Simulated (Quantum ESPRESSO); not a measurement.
# Bands by layer and vacuum level of monolayer T-SnS2, part 3 of 3

Aim: the bands that angle-resolved photoemission would see on monolayer T-SnS2, and the vacuum level. Spin–orbit coupling is left out of the bands unless a step names it.

Quantum ESPRESSO 7.5; DFT, PBEsol, plane waves, ultrasoft GBRV pseudopotentials, scalar-relativistic.

So far, gap on the k-mesh (eV): step 2 (relaxation) 1.54; step 3 (self-consistent run) 1.54.

**5. Bands by layer**

The bands are solved at chosen points on the fixed potential, and their plane-wave coefficients give each state's share by layer.

File bands.in:

```
&control
  calculation = 'bands'
  prefix = 'pes'
  outdir = './tmp'
  pseudo_dir = './pp'
  verbosity = 'high'
/
&system
  ibrav = 0
  nat = 3
  ntyp = 2
  ecutwfc = 40.0
  ecutrho = 200.0
  occupations = 'smearing'
  nbnd = 21
  smearing = 'fd'
  degauss = 0.00147
/
&electrons
  conv_thr = 1.8e-08
  mixing_beta = 0.3
  electron_maxstep = 120
  mixing_mode = 'local-TF'
  diago_full_acc = .true.
/
ATOMIC_SPECIES
S 32.0600 s_pbesol_v1.4.uspp.F.UPF
Sn 118.7100 sn_pbesol_v1.4.uspp.F.UPF
CELL_PARAMETERS angstrom
 3.638999790 0.000000000 0.000000000
 -1.819499890 3.151464790 0.000000000
 0.000000000 0.000000000 17.933998960
ATOMIC_POSITIONS crystal
S 0.333333330 0.666666670 0.582063700
Sn 0.000000000 0.000000000 0.500000000
S 0.666666670 0.333333330 0.417936300
K_POINTS crystal
48
 0.33333333 0.33333333 0.00000000 1
 0.31666667 0.31666667 0.00000000 1
 0.30000000 0.30000000 0.00000000 1
 0.28333333 0.28333333 0.00000000 1
 0.26666667 0.26666667 0.00000000 1
 0.25000000 0.25000000 0.00000000 1
 ! [... 40 more points ...]
 0.36666667 0.26666667 0.00000000 1
 0.35000000 0.30000000 0.00000000 1
```

Run with:

```console
> OMP_NUM_THREADS=1 mpirun -n 4 pw.x -nk 4 -in bands.in > bands.out
```

Log:

```text
[banner, memory and clock lines left out]
Program PWSCF v.7.5 starts

          URL

     Atomic positions and unit cell read from directory:
     ./tmp/pes.save/

     Message from routine setup:
     using ibrav=0 with symmetry is DISCOURAGED, use correct ibrav instead

     G-vector sticks info

     bravais-lattice index     =            0
     lattice parameter (alat)  =       6.8767  a.u.
     unit-cell volume          =    1387.9321 (a.u.)^3
     number of atoms/cell      =            3
     number of atomic types    =            2
     number of electrons       =        26.00
     number of Kohn-Sham states=           21
     kinetic-energy cutoff     =      40.0000  Ry
     charge density cutoff     =     200.0000  Ry
     Exchange-correlation= SLA  PW   PSX  PSC
                           (   1   4  10   8   0   0   0)

     celldm(1)=   6.876713  celldm(2)=   0.000000  celldm(3)=   0.000000
     celldm(4)=   0.000000  celldm(5)=   0.000000  celldm(6)=   0.000000

     crystal axes: (cart. coord. in units of alat)
               a(1) = (   1.000000   0.000000   0.000000 )
               a(2) = (  -0.500000   0.866025   0.000000 )
               a(3) = (   0.000000   0.000000   4.928277 )

     reciprocal axes: (cart. coord. in units 2 pi/alat)
               b(1) = (  1.000000  0.577351 -0.000000 )
               b(2) = (  0.000000  1.154701  0.000000 )
               b(3) = (  0.000000 -0.000000  0.202911 )

     PseudoPot. # 1 for S  read from file:
     ./pp/s_pbesol_v1.4.uspp.F.UPF
     Pseudo is Ultrasoft + core correction, Zval =  6.0
     Generated by new atomic code, or converted to UPF format
     Using radial grid of  907 points,  6 beta functions with:
                l(1) =   0
                l(2) =   0
                l(3) =   1
                l(4) =   1
                l(5) =   2
                l(6) =   2
     Q(r) pseudized with  8 coefficients,  rinner =    1.300   1.300   1.300
                                                       1.300   1.300

     PseudoPot. # 2 for Sn read from file:
     ./pp/sn_pbesol_v1.4.uspp.F.UPF
     Pseudo is Ultrasoft + core correction, Zval = 14.0
     Generated by new atomic code, or converted to UPF format
     Using radial grid of  891 points,  6 beta functions with:
[...]
l(4) =   1
                l(5) =   2
                l(6) =   2
     Q(r) pseudized with  8 coefficients,  rinner =    1.350   1.350   1.350
                                                       1.350   1.350

     atomic species   valence    mass     pseudopotential
     S                 6.00    32.06000     S ( 1.00)
     Sn               14.00   118.71000     Sn( 1.00)

     12 Sym. Ops., with inversion, found

                                    s                        frac. trans.

      isym =  1     identity

 cryst.   s( 1) = (     1          0          0      )
                  (     0          1          0      )
                  (     0          0          1      )

 cart.    s( 1) = (  1.0000000 -0.0000000  0.0000000 )
                  (  0.0000000  1.0000000  0.0000000 )
                  (  0.0000000  0.0000000  1.0000000 )

      isym =  2     180 deg rotation - cart. axis [1,0,0]

 cryst.   s( 2) = (     1          0          0      )
                  (    -1         -1          0      )
                  (     0          0         -1      )

 cart.    s( 2) = (  1.0000000 -0.0000000  0.0000000 )
[...]
isym =  3     120 deg rotation - cryst. axis [0,0,1]

 cryst.   s( 3) = (     0          1          0      )
[...]
cart.    s( 3) = ( -0.5000000 -0.8660258  0.0000000 )
[...]
isym =  4     120 deg rotation - cryst. axis [0,0,-1]

 cryst.   s( 4) = (    -1         -1          0      )
[...]
cart.    s( 4) = ( -0.5000000  0.8660258  0.0000000 )
[...]
isym =  5     180 deg rotation - cryst. axis [0,1,0]

 cryst.   s( 5) = (    -1         -1          0      )
[...]
2        Sn     tau(   2) = (  0.0000000  0.0000000  0.5000000  )
         3        S      tau(   3) = (  0.6666667  0.3333333  0.4179363  )

     number of k points=    48  Fermi-Dirac smearing, width (Ry)=  0.0015
                       cart. coord. in units 2pi/alat
        k(    1) = (   0.3333333   0.5773505   0.0000000), wk =   0.0416667
        k(    2) = (   0.3166667   0.5484830   0.0000000), wk =   0.0416667
        k(    3) = (   0.3000000   0.5196155   0.0000000), wk =   0.0416667
        k(    4) = (   0.2833333   0.4907480   0.0000000), wk =   0.0416667
        k(    5) = (   0.2666667   0.4618804   0.0000000), wk =   0.0416667
        k(    6) = (   0.2500000   0.4330129   0.0000000), wk =   0.0416667
[...]
cryst. coord.
[...]
k(   46) = (   0.3833333   0.2333333   0.0000000), wk =   0.0416667
        k(   47) = (   0.3666667   0.2666667   0.0000000), wk =   0.0416667
        k(   48) = (   0.3500000   0.3000000   0.0000000), wk =   0.0416667

     Dense  grid:    66345 G-vectors     FFT dimensions: (  32,  32, 160)

     Smooth grid:    47399 G-vectors     FFT dimensions: (  27,  27, 144)

     Dynamical RAM for                 wfc:       1.90 MB

     Dynamical RAM for     wfc (w. buffer):       1.90 MB

     Dynamical RAM for           str. fact:       2.02 MB

     Dynamical RAM for           local pot:       0.00 MB

     Dynamical RAM for          nlocal pot:       4.89 MB

     Dynamical RAM for                qrad:       2.27 MB

     Dynamical RAM for          rho,v,vnew:       6.79 MB

     Dynamical RAM for           G-vectors:       4.16 MB

     Dynamical RAM for          h,s,v(r/c):       0.08 MB

     Dynamical RAM for          <psi|beta>:       0.02 MB

     Dynamical RAM for                 psi:       3.80 MB

     Dynamical RAM for                hpsi:       3.80 MB

     Dynamical RAM for                spsi:       3.80 MB

     Dynamical RAM for      wfcinit/wfcrot:       3.81 MB

     Dynamical RAM for           addusdens:      48.34 MB

     The potential is recalculated from file :
     ./tmp/pes.save/charge-density

     negative rho (up, down):  4.378E-05 0.000E+00
     Starting wfcs are   17 randomized atomic wfcs +    4 random wfcs

     Band Structure Calculation
     Davidson diagonalization with overlap

     Computing kpt #:     1  of    12 on this pool

     Computing kpt #:     2  of    12 on this pool

     Computing kpt #:     3  of    12 on this pool

     Computing kpt #:     4  of    12 on this pool

     Computing kpt #:     5  of    12 on this pool

     Computing kpt #:     6  of    12 on this pool

[...]
Computing kpt #:    10  of    12 on this pool

     Computing kpt #:    11  of    12 on this pool

     Computing kpt #:    12  of    12 on this pool

     ethr =  6.92E-11,  avg # of iterations = 65.4

     End of band structure calculation

          k = 0.3333 0.5774 0.0000 (  5907 PWs)   bands (ev):

   -23.1869 -23.1869 -23.0896 -23.0896 -23.0621 -13.5598 -13.5598  -9.4973
    -6.1243  -6.1243  -5.7092  -3.1261  -3.1261   0.2616   3.6873   3.6873
     5.1570   6.0993   6.7305   6.7305   7.0258

          k = 0.3167 0.5485 0.0000 (  5923 PWs)   bands (ev):

   -23.1942 -23.1795 -23.0941 -23.0856 -23.0616 -13.6445 -13.4934  -9.4823
    -6.1896  -6.0986  -5.6286  -3.2041  -3.0503   0.2605   3.6104   3.7555
     5.1162   6.0157   6.5634   6.8872   7.0471

          k = 0.3000 0.5196 0.0000 (  5935 PWs)   bands (ev):

   -23.2005 -23.1725 -23.0983 -23.0835 -23.0602 -13.7566 -13.4386  -9.4336
    -6.2936  -6.0402  -5.4608  -3.2888  -2.9730   0.2620   3.5144   3.8277
     5.0175   5.8775   6.3495   6.9356   7.0907

          k = 0.2833 0.4907 0.0000 (  5947 PWs)   bands (ev):

[...]
4.8885   5.7484   6.0998   6.8461   7.1200

          k = 0.2667 0.4619 0.0000 (  5941 PWs)   bands (ev):

[...]
4.7458   5.6448   5.8326   6.6729   7.0712

          k = 0.2500 0.4330 0.0000 (  5947 PWs)   bands (ev):

[...]
4.5985   5.5672   5.5716   6.4640   6.8990

[...]
k = 0.3833 0.4907 0.0000 (  5927 PWs)   bands (ev):

[...]
4.6907   5.1485   6.9984   7.1727   7.2225

          k = 0.3667 0.5196 0.0000 (  5935 PWs)   bands (ev):

[...]
-6.3090  -6.0507  -5.4397  -3.2448  -3.0074   0.2328   3.6035   3.7341
     4.9401   5.5662   6.8303   7.0086   7.1193

          k = 0.3500 0.5485 0.0000 (  5921 PWs)   bands (ev):

   -23.1948 -23.1789 -23.0949 -23.0847 -23.0617 -13.6339 -13.5020  -9.4850
    -6.1840  -6.1102  -5.6232  -3.1936  -3.0597   0.2568   3.6333   3.7320
     5.1046   5.9424   6.6957   6.8625   7.0530

     XML data file, pseudopotentials, collected wavefunctions

                                        0.00s GPU  (     741 calls)
```

Elapsed: 38 s, on 4 MPI ranks of Arm Neoverse V1, shared host; 2.5 min of CPU time.

A(k,E), total over k along the path and E. Zero: valence-band maximum.

Values in eV⁻¹, 12 rows by 16 columns, each cell a mean:
```
0.42 0.68 0.79 1.21 1.51 1.44 1.60 1.53 1.22 0.78 0.69 0.58 0.53 0.84 0.58 0.39
0.08 0.09 0.10 0.15 0.34 0.85 0.71 0.83 0.76 0.42 0.35 0.51 0.59 0.22 0.08 0.08
0.52 0.56 0.64 0.72 0.76 0.75 0.65 0.70 0.76 0.49 0.13 0.09 0.09 0.10 0.27 0.50
0.35 0.31 0.23 0.17 0.14 0.24 0.60 0.39 0.18 0.42 0.74 0.63 0.48 0.70 0.59 0.36
0.09 0.10 0.10 0.11 0.13 0.19 0.26 0.23 0.18 0.16 0.18 0.33 0.48 0.22 0.10 0.09
0.76 0.79 0.82 0.99 1.46 1.82 2.61 2.13 1.26 1.19 1.28 1.31 1.30 1.17 0.84 0.76
0.93 0.91 1.12 1.45 1.33 2.07 1.39 1.85 2.17 1.54 0.73 0.56 0.56 0.64 0.88 0.93
0.28 0.76 0.82 0.89 1.33 0.29 0.13 0.16 0.70 0.91 1.35 1.46 1.46 1.30 0.79 0.29
1.93 1.31 1.27 0.92 0.18 0.08 0.07 0.08 0.12 0.60 0.66 0.27 0.21 0.44 1.11 1.92
0.41 0.54 0.31 0.16 0.30 0.47 0.51 0.50 0.40 0.20 0.32 0.71 0.76 0.76 0.69 0.42
0.09 0.12 0.37 0.72 0.57 0.38 0.33 0.35 0.46 0.68 0.58 0.17 0.13 0.12 0.10 0.09
0.65 0.72 0.49 0.09 0.05 0.04 0.04 0.04 0.04 0.06 0.28 0.70 0.72 0.72 0.69 0.64
```
Columns: k along the path (Å⁻¹) from 0 to 2.72; rows upwards: E (eV) from -7.17 to 5.86.

A(k,E), top over k along the path and E. Zero: valence-band maximum.

Ten even steps from '0' (0.01 eV⁻¹) to '9' (1.30 eV⁻¹), each cell a mean:
```
112222342223332321000111012111
000000013321112112222111110000
000000000120001211000111000000
000000000002221000000000000000
000011122210001110000000000000
222221110012221112200000001222
000000000000000000022100121000
000000000000000000000122100000
000000000000000000000000000000
000000001123433222211111000000
333333356668996433445555543333
333334554476567863211111123333
000123212421012335421111000000
000221124100000121345544322000
122112341000000012100111122221
432223200000000001210000001234
333221000000000000012100001233
000000000000000000000122221000
000000012222222221000000000000
000001110000000000110000000000
000110000000000000001100000000
111000000000000000000011111111
```
Columns: k along the path (Å⁻¹) from 0 to 2.72; rows upwards: E (eV) from -7.17 to 5.86.

A(k,E), middle over k along the path and E. Zero: valence-band maximum.

Values in eV⁻¹, 12 rows by 16 columns, each cell a mean:
```
0.13 0.23 0.28 0.37 0.43 0.52 0.61 0.58 0.39 0.20 0.15 0.12 0.10 0.16 0.16 0.13
0.02 0.02 0.03 0.04 0.09 0.21 0.18 0.21 0.19 0.10 0.07 0.10 0.10 0.04 0.02 0.02
0.11 0.12 0.15 0.18 0.19 0.18 0.15 0.16 0.19 0.13 0.03 0.02 0.02 0.02 0.06 0.10
0.07 0.07 0.05 0.04 0.03 0.05 0.14 0.09 0.04 0.11 0.19 0.16 0.11 0.15 0.12 0.07
0.01 0.02 0.02 0.02 0.02 0.03 0.04 0.03 0.02 0.02 0.03 0.07 0.10 0.04 0.02 0.01
0.09 0.11 0.12 0.13 0.16 0.20 0.31 0.24 0.13 0.13 0.14 0.15 0.13 0.12 0.10 0.09
0.11 0.11 0.13 0.17 0.19 0.34 0.21 0.29 0.34 0.26 0.13 0.10 0.09 0.08 0.09 0.11
0.04 0.11 0.15 0.22 0.29 0.05 0.02 0.03 0.15 0.17 0.26 0.33 0.32 0.27 0.13 0.04
0.36 0.31 0.33 0.22 0.04 0.02 0.02 0.02 0.03 0.15 0.16 0.06 0.04 0.09 0.24 0.35
0.09 0.12 0.07 0.04 0.09 0.14 0.16 0.15 0.12 0.06 0.08 0.15 0.15 0.14 0.13 0.09
0.02 0.03 0.13 0.24 0.18 0.12 0.10 0.11 0.14 0.22 0.19 0.05 0.03 0.03 0.03 0.02
0.24 0.27 0.18 0.03 0.01 0.01 0.01 0.01 0.01 0.02 0.09 0.24 0.24 0.23 0.24 0.24
```
Columns: k along the path (Å⁻¹) from 0 to 2.72; rows upwards: E (eV) from -7.17 to 5.86.

Peaks of A(k,E) at the labelled points: for each region the eleven nearest the zero at most, each over 6 % of that point's highest, and the highest may be left out; weight and spread sum the levels within three half widths or 0.3 eV, so near peaks share levels. Peaks of the spectral function, the first 40 of 53 rows:

```
point  weight on  E (eV)  A (1/eV)  weight near the peak  rms spread of levels (eV)
    K      total   -7.05     1.608                     1                          0
    K      total   -3.67     3.505                     3                      0.196
    K      total   -3.31     2.261                     3                      0.196
    K      total   -0.69     3.216                     2                          0
    K      total    2.69     1.615                     1                          0
    K        top   -7.05     0.228                  0.14                          0
    K        top   -3.67     0.945                 0.851                      0.201
    K        top   -3.31     0.688                 0.851                      0.201
    K        top   -0.69     1.076                  0.67                          0
    K        top    2.69     0.552                 0.343                          0
    K     middle   -7.05     0.615                 0.385                          0
    K     middle   -3.69     0.807                 0.553                      0.129
    K     middle   -0.69     0.395                 0.244                          0
    K     middle    2.69     0.333                 0.206                          0
    Γ      total   -4.97     1.611                     1                          0
    Γ      total   -0.85     2.461                     3                      0.195
    Γ      total   -0.47      4.15                     5                      0.302
    Γ      total   -0.11     3.969                     4                      0.198
    Γ      total    2.49     1.693                     1                          0
    Γ      total    3.77      1.71                     1                          0
    Γ      total    5.41     3.341                     2                          0
    Γ        top   -4.97     0.502                 0.312                          0
    Γ        top   -0.47     1.464                 1.788                        0.3
    Γ        top   -0.11     1.478                 1.458                      0.198
    Γ        top    2.49     0.425                 0.248                          0
    Γ        top    3.77     0.442                 0.259                          0
    Γ        top    5.41     0.695                 0.407                          0
    Γ     middle   -4.97     0.496                  0.31                          0
    Γ     middle   -0.87     0.372                  0.44                        0.2
    Γ     middle   -0.49     0.555                  0.63                      0.303
    Γ     middle   -0.13     0.418                 0.466                      0.195
    Γ     middle    2.49     0.413                 0.246                          0
    Γ     middle    3.77     0.396                 0.229                          0
    Γ     middle    5.41     1.357                 0.846                          0
    M      total   -6.83     1.614                     1                          0
    M      total   -4.49     1.637                     1                          0
    M      total   -2.21     2.579                     2                      0.103
    M      total   -0.49      2.29                     2                      0.135
    M      total   -0.33     2.286                     2                      0.135
    M      total    1.53     1.648                     1                          0
```

States with weight above 0.08 nearest the zero at K of the zone, within the window kept, -7.1 to 5.9 eV (levels that the program groups as degenerate share a row):

```
E (eV)  weight, total  weight, top  weight, middle
 -7.06           1.00         0.14            0.39
 -3.68           2.00         0.53            0.49
 -3.27           1.00         0.32            0.06
 -0.69           2.00         0.67            0.24
  2.70           1.00         0.34            0.21
```

States with weight above 0.08 nearest the zero at Γ of the zone, within the window kept, -7.1 to 5.9 eV (levels that the program groups as degenerate share a row):

```
E (eV)  weight, total  weight, top  weight, middle
 -4.97           1.00         0.31            0.31
 -0.90           1.00         0.33            0.16
 -0.49           2.00         0.70            0.28
 -0.09           2.00         0.76            0.19
  2.50           1.00         0.25            0.25
  3.76           1.00         0.26            0.23
  5.42           2.00         0.41            0.85
```

States with weight above 0.08 nearest the zero at M of the zone, within the window kept, -7.1 to 5.9 eV (levels that the program groups as degenerate share a row):

```
E (eV)  weight, total  weight, top  weight, middle
 -6.83           1.00         0.19            0.32
 -4.48           1.00         0.28            0.18
 -2.31           1.00         0.25            0.22
 -2.10           1.00         0.31            0.20
 -0.54           1.00         0.31            0.15
 -0.27           1.00         0.37            0.03
  1.54           1.00         0.28            0.23
  4.71           1.00         0.25            0.14
```

**6. Summary of results**

```
ionisation potential          : 6.75 eV
electron affinity (Kohn–Sham) : 5.21 eV
```

What this shows: The valence top of monolayer T-SnS2 lies 6.75 eV below the vacuum and the lowest empty level 5.21 eV. The gap on the path is indirect, from a point between Γ and M to M. The in-plane lattice is the parent's, not this functional's own, and band edges are sensitive to such strain. Spin–orbit coupling is left out, which matters for the heavy atoms here. The affinity uses the Kohn–Sham gap, which is too small, so the true affinity is lower and the true ionisation potential usually higher.

[Logs are printed without paths, hosts, clocks, repeated set-up lines and the standing remarks that a program may print on its own settings, such as how far it seeks lower states.]

[Hosts, paths, dates, database ids (printed as entryN), source tags and the programs' standing remarks are cut or masked in the printed files.]

[Maps of the electrostatic potential energy from the unnamed code leave out the sawtooth potential of an applied field or a dipole correction, so their vacuum need not be flat; work functions include it.]
